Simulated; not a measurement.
## N_O (0) in a 72-atom cell of SnO2 (P4_2/mnm)

Wanted: the geometry of N_O at charge 0 in SnO2 (P4_2/mnm), and the states that it brings. We take a cell of 72 host atoms with 1 O taken out and 1 N put in.

Method: plane-wave PAW DFT, r2SCAN; relaxation and single points of a defect supercell.

### Step 1. The structure

The cell holds 72 atoms: 24 Sn, 47 O and 1 N. Its edges and angles: a = 9.516 Å, b = 9.516 Å, c = 9.602 Å, α = 90.0°, β = 90.0°, γ = 90.0°. It derives from SnO2 (space group P4_2/mnm). Nearest the centre at fractional (0.403, 0.597, 0.500): N28 at 0.00 Å, Sn25 at 2.06 Å, Sn62 at 2.07 Å, Sn68 at 2.07 Å, O45 at 2.61 Å, O65 at 2.92 Å, O71 at 2.92 Å, O30 at 2.92 Å.

Known beforehand: the electronic dielectric constant, (4.60, 4.60, 4.91), and the static one, (13.48, 13.48, 10.42), from a response run on this crystal (DFPT, PBEsol) at that run's own cell.

The cell's shortest repeat is 9.5 Å.

The total moment is held at 1 μB.

### Step 2. Geometry, r2SCAN

Random displacements of about 0.05 Å break the site symmetry at the start, so that the relaxation can reach a distorted minimum if there is one. Forces are taken at one point at (¼, ¼, ¼). The electron count is odd, so at least one spin is unpaired; this run locks the moment at 1 μB.

Input file q0_M1.relax/input.yaml:

```yaml
crystal:
  lattice:
    - [9.51550307, 0.0, 0.0]
    - [0.0, 9.51550307, 0.0]
    - [0.0, 0.0, 9.60204439]
  atoms:
    - { symbol: Sn, position: [0.25, 0.25, 0.16666667] }
    - { symbol: Sn, position: [0.0, 0.0, 0.0] }
    - { symbol: O, position: [0.09702862, 0.40297138, 0.16666667] }
    - { symbol: O, position: [0.40297138, 0.09702862, 0.16666667] }
    - { symbol: O, position: [0.15297138, 0.15297138, 0.0] }
    - { symbol: O, position: [0.34702862, 0.34702862, 0.0] }
    - { symbol: Sn, position: [0.25, 0.25, 0.5] }
    - { symbol: Sn, position: [0.0, 0.0, 0.33333333] }
    - { symbol: O, position: [0.09702862, 0.40297138, 0.5] }
    - { symbol: O, position: [0.40297138, 0.09702862, 0.5] }
    - { symbol: O, position: [0.15297138, 0.15297138, 0.33333333] }
    - { symbol: O, position: [0.34702862, 0.34702862, 0.33333333] }
    - { symbol: Sn, position: [0.25, 0.25, 0.83333333] }
    - { symbol: Sn, position: [0.0, 0.0, 0.66666667] }
    - { symbol: O, position: [0.09702862, 0.40297138, 0.83333333] }
    - { symbol: O, position: [0.40297138, 0.09702862, 0.83333333] }
    - { symbol: O, position: [0.15297138, 0.15297138, 0.66666667] }
    - { symbol: O, position: [0.34702862, 0.34702862, 0.66666667] }
    - { symbol: Sn, position: [0.25, 0.75, 0.16666667] }
    - { symbol: Sn, position: [0.0, 0.5, 0.0] }
    - { symbol: O, position: [0.09702862, 0.90297138, 0.16666667] }
    - { symbol: O, position: [0.40297138, 0.59702862, 0.16666667] }
    - { symbol: O, position: [0.15297138, 0.65297138, 0.0] }
    - { symbol: O, position: [0.34702862, 0.84702862, 0.0] }
    - { symbol: Sn, position: [0.25, 0.75, 0.5] }
    - { symbol: Sn, position: [0.0, 0.5, 0.33333333] }
    - { symbol: O, position: [0.09702862, 0.90297138, 0.5] }
    - { symbol: "N", position: [0.40297138, 0.59702862, 0.5] }
    - { symbol: O, position: [0.15297138, 0.65297138, 0.33333333] }
    - { symbol: O, position: [0.34702862, 0.84702862, 0.33333333] }
    - { symbol: Sn, position: [0.25, 0.75, 0.83333333] }
    - { symbol: Sn, position: [0.0, 0.5, 0.66666667] }
    - { symbol: O, position: [0.09702862, 0.90297138, 0.83333333] }
    - { symbol: O, position: [0.40297138, 0.59702862, 0.83333333] }
    - { symbol: O, position: [0.15297138, 0.65297138, 0.66666667] }
    - { symbol: O, position: [0.34702862, 0.84702862, 0.66666667] }
    - { symbol: Sn, position: [0.75, 0.25, 0.16666667] }
    - { symbol: Sn, position: [0.5, 0.0, 0.0] }
    - { symbol: O, position: [0.59702862, 0.40297138, 0.16666667] }
    - { symbol: O, position: [0.90297138, 0.09702862, 0.16666667] }
    - { symbol: O, position: [0.65297138, 0.15297138, 0.0] }
    - { symbol: O, position: [0.84702862, 0.34702862, 0.0] }
    - { symbol: Sn, position: [0.75, 0.25, 0.5] }
    - { symbol: Sn, position: [0.5, 0.0, 0.33333333] }
    - { symbol: O, position: [0.59702862, 0.40297138, 0.5] }
    - { symbol: O, position: [0.90297138, 0.09702862, 0.5] }
    - { symbol: O, position: [0.65297138, 0.15297138, 0.33333333] }
    - { symbol: O, position: [0.84702862, 0.34702862, 0.33333333] }
    - { symbol: Sn, position: [0.75, 0.25, 0.83333333] }
    - { symbol: Sn, position: [0.5, 0.0, 0.66666667] }
    - { symbol: O, position: [0.59702862, 0.40297138, 0.83333333] }
    - { symbol: O, position: [0.90297138, 0.09702862, 0.83333333] }
    - { symbol: O, position: [0.65297138, 0.15297138, 0.66666667] }
    - { symbol: O, position: [0.84702862, 0.34702862, 0.66666667] }
    - { symbol: Sn, position: [0.75, 0.75, 0.16666667] }
    - { symbol: Sn, position: [0.5, 0.5, 0.0] }
    - { symbol: O, position: [0.59702862, 0.90297138, 0.16666667] }
    - { symbol: O, position: [0.90297138, 0.59702862, 0.16666667] }
    - { symbol: O, position: [0.65297138, 0.65297138, 0.0] }
    - { symbol: O, position: [0.84702862, 0.84702862, 0.0] }
    - { symbol: Sn, position: [0.75, 0.75, 0.5] }
    - { symbol: Sn, position: [0.5, 0.5, 0.33333333] }
    - { symbol: O, position: [0.59702862, 0.90297138, 0.5] }
    - { symbol: O, position: [0.90297138, 0.59702862, 0.5] }
    - { symbol: O, position: [0.65297138, 0.65297138, 0.33333333] }
    - { symbol: O, position: [0.84702862, 0.84702862, 0.33333333] }
    - { symbol: Sn, position: [0.75, 0.75, 0.83333333] }
    - { symbol: Sn, position: [0.5, 0.5, 0.66666667] }
    - { symbol: O, position: [0.59702862, 0.90297138, 0.83333333] }
    - { symbol: O, position: [0.90297138, 0.59702862, 0.83333333] }
    - { symbol: O, position: [0.65297138, 0.65297138, 0.66666667] }
    - { symbol: O, position: [0.84702862, 0.84702862, 0.66666667] }
  host:
    repeats: [2, 2, 3]
    atoms:
      - { symbol: Sn, position: [0.5, 0.5, 0.5] }
      - { symbol: Sn, position: [0.0, 0.0, 0.0] }
      - { symbol: O, position: [0.19405723, 0.80594277, 0.5] }
      - { symbol: O, position: [0.80594277, 0.19405723, 0.5] }
      - { symbol: O, position: [0.30594277, 0.30594277, 0.0] }
      - { symbol: O, position: [0.69405723, 0.69405723, 0.0] }
basis:
  ecutwfc: 500
  xc_grid: 2
hamiltonian:
  xc: r2scan
  pseudopotentials: { kind: paw, paw: { folder: soft_1 } }
kpoints:
  mp_grid: { grid: [1, 1, 1], shift: [0.25, 0.25, 0.25] }
magnetization:
  spin_polarized: true
  initial_magnetization: 1
  spin_locking: { lock_magnetization: hard }
scf:
  occupations: { method: fixed }
  max_iter: 100
output:
  forces: true
  charged_corrections:
    epsilon: [4.6, 4.6, 4.91]
    static_epsilon: [13.48, 13.48, 10.42]
    defect_position: [0.402971, 0.597029, 0.5]
relax:
  f_tol: 0.02
  max_steps: 80
  random_displacement: { amplitude: 0.05, seed: 7934 }
checkpoint:
  write: "../q0_M1.relax.run"
  compress: false
  write_wavefunctions: true
  write_every: 100000
```

On the command line:

```bash
$ dft run input.yaml --threads 4 --pin off --max-ram 15073MiB --backend cpu --events-out ev --progress --plain --runs-dir out
```

Numbers of over 12 decimals in the logs are rounded to 6 here.

Output:

```text
[... repeated set-up lines and file paths are left out, and long positions are rounded to six places ...]
Warning: This run holds its total moment fixed (magnetization.spin_locking.lock_magnetization: hard) and mixes its density by anderson or broyden (scf.mixing.algorithm, typed or taken by auto). [...]
Engine: dft, aarch64-unknown-linux-gnu
Pseudopotentials: kind: paw
Pseudopotential: Sn, paw, valence charge 14, recommended cutoff 500 eV (meta_gga), soft_1/Sn.paw
Pseudopotential: O, paw, valence charge 6, recommended cutoff 500 eV (meta_gga), soft_1/O.paw
Pseudopotential: N, paw, valence charge 5, recommended cutoff 500 eV (meta_gga), soft_1/N.paw
Functional definition: r2SCAN
  parameter k0 = 0.174
  parameter k1 = 0.065
  parameter a1 = 4.9479
  exchange = r2scan_x(k0 = k0, k1 = k1, a1 = a1)
  correlation = r2scan_c
Crystal: 72 atoms, lattice volume = 869.415 Å³
Basis set: ecut = 500 eV, 22119 PW (Γ), exchange–correlation on 144×144×144 points (8 copies of the dense FFT grid, shifted against one another)
Bands: 384, of which v1, the nominal top of the filled ones, is band 312 counted from 1 (311 counted from 0)
Symmetry: 1 space group operations
k-points: 1
Non-local potential: Sn, projectors of the file, l = 0: 2, l = 1: 2, l = 2: 2, l = 3: 1
Non-local potential: O, projectors of the file, l = 0: 2, l = 1: 2, l = 2: 1
Non-local potential: N, projectors of the file, l = 0: 2, l = 1: 2, l = 2: 1
PAW form: soft (Blöchl's): semilocal exchange-correlation on the pseudo side does not see the compensation charge
PAW frozen core: Sn, regenerated for the run's functional (the file was generated under x = pbe(κ = 0.804, μ = 0.219515), c = pbe(β = 0.066725))
PAW frozen core: O, regenerated for the run's functional (the file was generated under x = pbe(κ = 0.804, μ = 0.219515), c = pbe(β = 0.066725))
PAW frozen core: N, regenerated for the run's functional (the file was generated under x = pbe(κ = 0.804, μ = 0.219515), c = pbe(β = 0.066725))
PAW one-centre angular grid: Sn, 590 points (default); XC on 160 Gauss nodes
PAW one-centre angular grid: O, 302 points (default); XC on 160 Gauss nodes
PAW one-centre angular grid: N, 302 points (default); XC on 160 Gauss nodes
Initial density: superposition of atomic densities (chi_scale 0.1, normalization cell, long waves kept (reshape's long-wave potential 0.22 eV rms))
Starting moments: Σ|m| = 1 μB on 72 of 72 sites
Initial wavefunctions: pseudopotential atomic-orbital guess
Functional: x = r2scan, c = r2scan; τ floored in thin density (d = 2e-4 eV/Å³)
SCF iter   1: F=—  HF=-172047.853557 eV  |F-HF|=—  |Δ(HF+E_count)|=         —  Δρ=4.31e-2 (↑4.31e-2 ↓4.29e-2)  dr2=6.19e1  dr2_τ=1.67e0  dr2_m=1.12e-1  M=1.000 μB ∫|m|=1.064 μB  β_m=1.20  ethr=3.10e-3  ⟨swp⟩=4.0  Hψ=2486  notcnv=0  defer=138
preconditioner: auto → Resta (q_TF=auto, 2.581 Å⁻¹)  ε∞=3.2  [insulator: Δε(μ)=0.253 eV  Ē_g=21.016 eV  n_scr=250 (ndim 8)  ℏωp=31.4 eV  f_vac=0.000  ε∞_Penn≈3.2]
spin=Collinear: Resta preconditioning applied to the charge; magnetization (m = ρ↑ − ρ↓) channel mixes plain (no charge-response kernel on spin).
SCF iter   2: F=—  HF=-172041.751429 eV  |F-HF|=—  |Δ(HF+E_count)|=    6.10e0  Δρ=3.01e-2 (↑2.72e-2 ↓3.01e-2)  dr2=1.90e1  dr2_τ=2.52e-1  dr2_m=5.42e-1  M=1.000 μB ∫|m|=1.258 μB  β_m=1.20  ethr=3.10e-3  ⟨swp⟩=2.5  Hψ=1128  notcnv=0  defer=139  κ⁻¹=1.0e0(r=1)
SCF iter   3: F=—  HF=-172042.415441 eV  |F-HF|=—  |Δ(HF+E_count)|=   6.64e-1  Δρ=1.80e-2 (↑1.80e-2 ↓1.77e-2)  dr2=6.76e0  dr2_τ=7.19e-2  dr2_m=3.40e-2  M=1.000 μB ∫|m|=1.203 μB  β_m=1.20  ethr=3.05e-3  ⟨swp⟩=2.5  Hψ=929  notcnv=0  defer=139  κ⁻¹=1.5e-1(r=2)
SCF iter   4: F=—  HF=-172042.928947 eV  |F-HF|=—  |Δ(HF+E_count)|=   5.14e-1  Δρ=9.12e-3 (↑9.12e-3 ↓8.97e-3)  dr2=1.28e0  dr2_τ=3.77e-2  dr2_m=1.44e-2  M=1.000 μB ∫|m|=1.165 μB  β_m=1.20  ethr=1.08e-3  ⟨swp⟩=2.5  Hψ=1193  notcnv=0  defer=140  κ⁻¹=3.1e-2(r=3)
SCF iter   5: F=—  HF=-172043.134513 eV  |F-HF|=—  |Δ(HF+E_count)|=   2.06e-1  Δρ=4.28e-3 (↑4.19e-3 ↓4.28e-3)  dr2=2.73e-1  dr2_τ=7.26e-3  dr2_m=2.17e-3  M=1.000 μB ∫|m|=1.150 μB  β_m=1.20  ethr=2.05e-4  ⟨swp⟩=2.5  Hψ=1026  notcnv=0  defer=141  κ⁻¹=7.1e-3(r=4)
SCF iter   6: F=—  HF=-172043.193743 eV  |F-HF|=—  |Δ(HF+E_count)|=   5.92e-2  Δρ=1.22e-3 (↑1.22e-3 ↓1.18e-3)  dr2=2.43e-2  dr2_τ=8.20e-4  dr2_m=6.82e-4  M=1.000 μB ∫|m|=1.147 μB  β_m=1.20  ethr=4.37e-5  ⟨swp⟩=2.0  Hψ=925  notcnv=0  defer=141  κ⁻¹=1.2e-3(r=5)
SCF iter   7: F=—  HF=-172043.205900 eV  |F-HF|=—  |Δ(HF+E_count)|=   1.22e-2  Δρ=6.93e-4 (↑6.93e-4 ↓6.84e-4)  dr2=7.72e-3  dr2_τ=2.18e-4  dr2_m=5.39e-5  M=1.000 μB ∫|m|=1.144 μB  β_m=1.20  ethr=3.90e-6  ⟨swp⟩=2.0  Hψ=925  notcnv=0  defer=141  κ⁻¹=8.7e-5(r=6)
SCF iter   8: F=—  HF=-172043.212304 eV  |F-HF|=—  |Δ(HF+E_count)|=   6.40e-3  Δρ=2.58e-4 (↑2.48e-4 ↓2.58e-4)  dr2=9.48e-4  dr2_τ=2.58e-5  dr2_m=1.77e-5  M=1.000 μB ∫|m|=1.145 μB  β_m=1.20  ethr=1.24e-6  ⟨swp⟩=2.0  Hψ=1235  notcnv=0  defer=141  κ⁻¹=1.8e-5(r=7)
SCF iter   9: F=—  HF=-172043.212808 eV  |F-HF|=—  |Δ(HF+E_count)|=   5.05e-4  Δρ=1.16e-4 (↑1.00e-4 ↓1.16e-4)  dr2=2.26e-4  dr2_τ=4.77e-6  dr2_m=7.22e-6  M=1.000 μB ∫|m|=1.145 μB  β_m=1.20  ethr=1.52e-7  ⟨swp⟩=2.0  Hψ=922  notcnv=0  defer=141  κ⁻¹=3.9e-6(r=8)
SCF iter  10: F=—  HF=-172043.212831 eV  |F-HF|=—  |Δ(HF+E_count)|=   2.21e-5  Δρ=3.74e-5 (↑3.55e-5 ↓3.74e-5)  dr2=3.34e-5  dr2_τ=5.01e-7  dr2_m=4.95e-7  M=1.000 μB ∫|m|=1.145 μB  β_m=1.20  ethr=3.62e-8  ⟨swp⟩=2.0  Hψ=1185  notcnv=0  defer=141  κ⁻¹=2.8e-6(r=8)
SCF iter  11: F=-172043.212846 eV  HF=-172043.212843 eV  |F-HF|=2.67e-6  |Δ(HF+E_count)|=   1.29e-5  Δρ=1.64e-5 (↑1.53e-5 ↓1.64e-5)  dr2=4.85e-6  dr2_τ=1.15e-7  dr2_m=1.37e-7  M=1.000 μB ∫|m|=1.145 μB  ethr=1.61e-9  ⟨swp⟩=4.0  Hψ=2157  notcnv=0
SCF 1 converged in 11 iterations: F = -172043.212846 eV  dr2 = 4.85e-6
  greatest PAW one-centre occupation: 0.995 electrons in one spin orbital (limit 2), on the Sn atom at site 67 (counted from 0), in its partial waves of l = 2
relax step   1: F+E_penalty+E_count = -172043.21284603 eV  Δ(F+E_penalty+E_count) = +0.000e0 eV  max|allowed force component| = 1.995e0 eV/Å  Δτ_max = 0.0000 Å  (11 SCF iters, dr2 threshold 1.00e-5 eV, accepted)
[... the SCF cycles and remarks between the steps are left out from here to the last step ...]
relax step   2: F+E_penalty+E_count = -172044.68482820 eV  Δ(F+E_penalty+E_count) = -1.472e0 eV  max|allowed force component| = 8.069e-1 eV/Å  Δτ_max = 0.1100 Å  (7 SCF iters, dr2 threshold 1.00e-4 eV, accepted)
relax step   3: F+E_penalty+E_count = -172045.03442573 eV  Δ(F+E_penalty+E_count) = -3.496e-1 eV  max|allowed force component| = 1.198e-1 eV/Å  Δτ_max = 0.0703 Å  (7 SCF iters, dr2 threshold 4.07e-5 eV, accepted)
relax step   4: F+E_penalty+E_count = -172045.04163767 eV  Δ(F+E_penalty+E_count) = -7.212e-3 eV  max|allowed force component| = 2.242e-2 eV/Å  Δτ_max = 0.0286 Å  (7 SCF iters, dr2 threshold 8.97e-7 eV, accepted)
SCF iter   1: F=—  HF=-172045.040690 eV  |F-HF|=—  |Δ(HF+E_count)|=         —  Δρ=1.01e-4 (↑9.90e-5 ↓1.01e-4)  dr2=1.80e-4  dr2_τ=4.03e-4  dr2_m=2.14e-6  M=1.000 μB ∫|m|=1.147 μB  β_m=1.20  ethr=4.11e-7  ⟨swp⟩=4.0  Hψ=1471  notcnv=0  defer=141
SCF iter   2: F=—  HF=-172045.040831 eV  |F-HF|=—  |Δ(HF+E_count)|=   1.41e-4  Δρ=6.74e-5 (↑6.73e-5 ↓6.74e-5)  dr2=7.82e-5  dr2_τ=9.98e-7  dr2_m=2.71e-8  M=1.000 μB ∫|m|=1.147 μB  β_m=1.20  ethr=2.89e-8  ⟨swp⟩=2.0  Hψ=1213  notcnv=0  defer=136  κ⁻¹=1.0e0(r=1)
SCF iter   3: F=—  HF=-172045.041906 eV  |F-HF|=—  |Δ(HF+E_count)|=   1.08e-3  Δρ=3.77e-5 (↑3.76e-5 ↓3.77e-5)  dr2=2.50e-5  dr2_τ=4.05e-7  dr2_m=6.12e-9  M=1.000 μB ∫|m|=1.147 μB  β_m=1.20  ethr=1.26e-8  ⟨swp⟩=2.5  Hψ=1255  notcnv=0  defer=136  κ⁻¹=3.7e-2(r=2)
SCF iter   4: F=—  HF=-172045.041912 eV  |F-HF|=—  |Δ(HF+E_count)|=   5.80e-6  Δρ=1.11e-5 (↑1.11e-5 ↓1.10e-5)  dr2=3.47e-6  dr2_τ=3.55e-8  dr2_m=3.73e-9  M=1.000 μB ∫|m|=1.147 μB  β_m=1.20  ethr=4.01e-9  ⟨swp⟩=2.0  Hψ=1254  notcnv=0  defer=136  κ⁻¹=8.9e-4(r=3)
SCF iter   5: F=—  HF=-172045.041913 eV  |F-HF|=—  |Δ(HF+E_count)|=   1.15e-6  Δρ=4.93e-6 (↑4.93e-6 ↓4.90e-6)  dr2=7.32e-7  dr2_τ=7.06e-9  dr2_m=7.25e-9  M=1.000 μB ∫|m|=1.147 μB  β_m=1.20  ethr=5.56e-10  ⟨swp⟩=2.0  Hψ=916  notcnv=0  defer=136  κ⁻¹=4.2e-4(r=4)
SCF iter   6: F=-172045.041913 eV  HF=-172045.041913 eV  |F-HF|=5.15e-8  |Δ(HF+E_count)|=   1.00e-8  Δρ=1.38e-6 (↑1.38e-6 ↓1.38e-6)  dr2=3.55e-8  dr2_τ=9.54e-10  dr2_m=1.44e-9  M=1.000 μB ∫|m|=1.147 μB  ethr=1.61e-11  ⟨swp⟩=2.5  Hψ=2648  notcnv=0
SCF 5 converged in 6 iterations: F = -172045.041913 eV  dr2 = 3.55e-8
relax step   5: F+E_penalty+E_count = -172045.04191324 eV  Δ(F+E_penalty+E_count) = -2.756e-4 eV  max|allowed force component| = 5.724e-3 eV/Å  Δτ_max = 0.0027 Å  (6 SCF iters, accepted)
NSCF: frozen V_eff on 1 k-points
the band table was solved once a step of the walk had ended and its energy, with any forces and stress, was formed, with the checks that follow a solve (3377 applications of the Hamiltonian). They found nothing against the state; [...]
iter 1 solved again at ethr=5.71e-12 eV; its pass at ethr=3.10e-3 eV (dr2=3.56e-8 eV) is discarded
SCF iter   1: F=—  HF=-172045.041913 eV  |F-HF|=—  |Δ(HF+E_count)|=         —  Δρ=1.38e-6 (↑1.38e-6 ↓1.38e-6)  dr2=3.56e-8  dr2_τ=9.53e-10  dr2_m=1.44e-9  M=1.000 μB ∫|m|=1.147 μB  β_m=1.20  ethr=5.71e-12  ⟨swp⟩=1.0  Hψ=2134  notcnv=0
SCF iter   2: F=-172045.041913 eV  HF=-172045.041913 eV  |F-HF|=3.05e-8  |Δ(HF+E_count)|=   3.01e-8  Δρ=9.50e-7 (↑9.50e-7 ↓9.47e-7)  dr2=1.85e-8  dr2_τ=3.71e-10  dr2_m=6.48e-11  M=1.000 μB ∫|m|=1.147 μB  ethr=5.71e-12  ⟨swp⟩=3.0  Hψ=1543  notcnv=0
SCF 6 converged in 2 iterations: F = -172045.041913 eV  dr2 = 1.85e-8
NSCF: frozen V_eff on 1 k-points
the band table was solved once a step of the walk had ended and its energy, with any forces and stress, was formed, with the checks that follow a solve (2466 applications of the Hamiltonian). They found nothing against the state; [...]
SCF converged after 2 iterations
Stability not checked: this state was not tested for a lower state beside it, because the mixer in use, unlike msr1, does not test its closes by its own steps (another_mixer; see scf.mixing.algorithm and scf.lower_state_search)
Magnetization: 1.0000 μB (312.0000 up, 311.0000 down)
Absolute magnetization: 1.1507 μB (∫|ρ↑−ρ↓|, with the PAW one-centre terms)
Spin contamination: 0.0073 ħ² per cell (⟨S²⟩ above its minimum at these occupations)
Per-site moments (μB) at R_I (Å): [(0.000188989, 0.848470), (-1.8150997880993786e-5, 0.848967), (-7.220739160542718e-5, 0.848848), [... 69 left out ...]
Free energy (F): -172045.041913 eV
Harris-Foulkes:  -172045.041913 eV  (|F-HF|=3.05e-8)
Internal energy: -172045.041913 eV  (E = F + TS)
E sigma→0 (E₀):  -172045.041913 eV
Fermi energy:    8.775152 (↑ 8.775152, ↓ 8.763981) eV
--- Per-component energies (eV) ---
  E_band       = -1916.361159
  E_kinetic    = 12215.128544
  E_local      = -38148.197812  (includes V_loc(G=0)·N_el)
  E_nonlocal   = 5959.708588
  E_hartree    = 17421.332499
  E_xc         = -6142.100171
  E_vxc        = -6890.304927  (∫ρ·V_xc dr)
  E_paw        = -113488.117239  (= ΣΔE_a)
  E_vpaw       = -10326.652606  (= ΣTr[D̂ρ^β])
  E_aug_tail   = 0.014460  (compensation charges beyond the density's cutoff)
  E_vtau       = 431.277865  (kinetic-family band-sum trace: ∫τ·v_τ [+ j·A + Jᵃ·Aᵃ] dr)
  E_ewald      = -49878.927695
  E_core_change = 16.116911  (= ΣΔE_core)
  E_smearing   = -0.000000  (= −TS)
  E_closure    = -0.000000  (closes the sum)
  Σ components = -172045.041913   (vs F -172045.041913, Δ=0.00e0)
--- Forces (eV/Å), atoms counted from 1 ---
  atom   1  Sn    -0.00366205     0.00300940     0.00185118
  atom   2  Sn     0.00045681    -0.00081858    -0.00065997
  [... 22 atoms left out ...]
  atom  25  Sn     0.00284318    -0.00455648    -0.00397417
  [... 2 atoms left out ...]
  atom  28  N     -0.00503290     0.00147471     0.00111971
  atom  29  O      0.00155389    -0.00053791     0.00134460
  [... 5 atoms left out ...]
  atom  35  O      0.00078468     0.00043114    -0.00150154
  atom  36  O     -0.00223497     0.00054101     0.00120594
  [... 8 atoms left out ...]
  atom  45  O      0.00040096    -0.00039006    -0.00057841
  [... 16 atoms left out ...]
  atom  62  Sn    -0.00096012    -0.00236091    -0.00293417
  [... 2 atoms left out ...]
  atom  65  O      0.00148161     0.00178669    -0.00190206
  [... 2 atoms left out ...]
  atom  68  Sn    -0.00226417    -0.00224145    -0.00120414
  [... 2 atoms left out ...]
  atom  71  O      0.00220811     0.00236794     0.00161877
  [... 1 atom left out ...]
  max |Σ_I F_I| component: 3.59e-3 eV/Å
--- Band table (eV) ---
  k-point 0 ↑: bands = ["-12.6907", "-12.6655", "-12.6576", "-12.5995", [... 376 left out ...] "20.9023", "20.9282", "20.9680", "21.0215"]
  k-point 0 ↓: bands = ["-12.6899", "-12.6651", "-12.6562", "-12.5981", [... 376 left out ...] "20.9165", "20.9438", "20.9766", "21.0386"]
--- Relaxed structure (5 steps of the walk, 5 accepted, 0 SCFs on fresh bases) ---
  F+E_penalty+E_count = -172045.04191324 eV   max|allowed force component| = 5.724e-3 eV/Å
  atoms:
    - { symbol: Sn, position: [0.250009, 0.249276, 0.166616] }
    - { symbol: Sn, position: [0.000717, -0.001292, 0.000134] }
    [... 22 atoms left out ...]
    - { symbol: Sn, position: [0.245883, 0.753599, 0.500157] }
    [... 2 atoms left out ...]
    - { symbol: N, position: [0.401463, 0.597908, 0.500117] }
    - { symbol: O, position: [0.150416, 0.654158, 0.332579] }
    [... 5 atoms left out ...]
    - { symbol: O, position: [0.150487, 0.654105, 0.667732] }
    - { symbol: O, position: [0.345464, 0.848955, 0.667670] }
    [... 8 atoms left out ...]
    - { symbol: O, position: [0.599572, 0.399947, 0.500132] }
    [... 16 atoms left out ...]
    - { symbol: Sn, position: [0.502170, 0.497195, 0.331822] }
    [... 2 atoms left out ...]
    - { symbol: O, position: [0.653868, 0.652384, 0.333883] }
    [... 2 atoms left out ...]
    - { symbol: Sn, position: [0.502264, 0.497311, 0.668427] }
    [... 2 atoms left out ...]
    - { symbol: O, position: [0.653983, 0.652381, 0.666442] }
    [... 1 atom left out ...]
```

The job ended after 5.8 min (4 threads of Arm Neoverse V1, shared host; peak memory 4.9 GiB; 23 min of CPU time).

[end of part 1 of 2]

[Logs are printed without paths, hosts, clocks, repeated set-up lines and the standing remarks that a program may print on its own settings, such as how far it seeks lower states.]

[Hosts, paths, dates, database ids (printed as entryN), source tags and the programs' standing remarks are cut or masked in the printed files.]

[A defect's name tells the site on which it was built; relaxed atoms can leave that site.]

[For some hosts the program warned that the k-mesh of the response run may be too coarse for force constants and the static dielectric constant; such warnings are not shown here.]
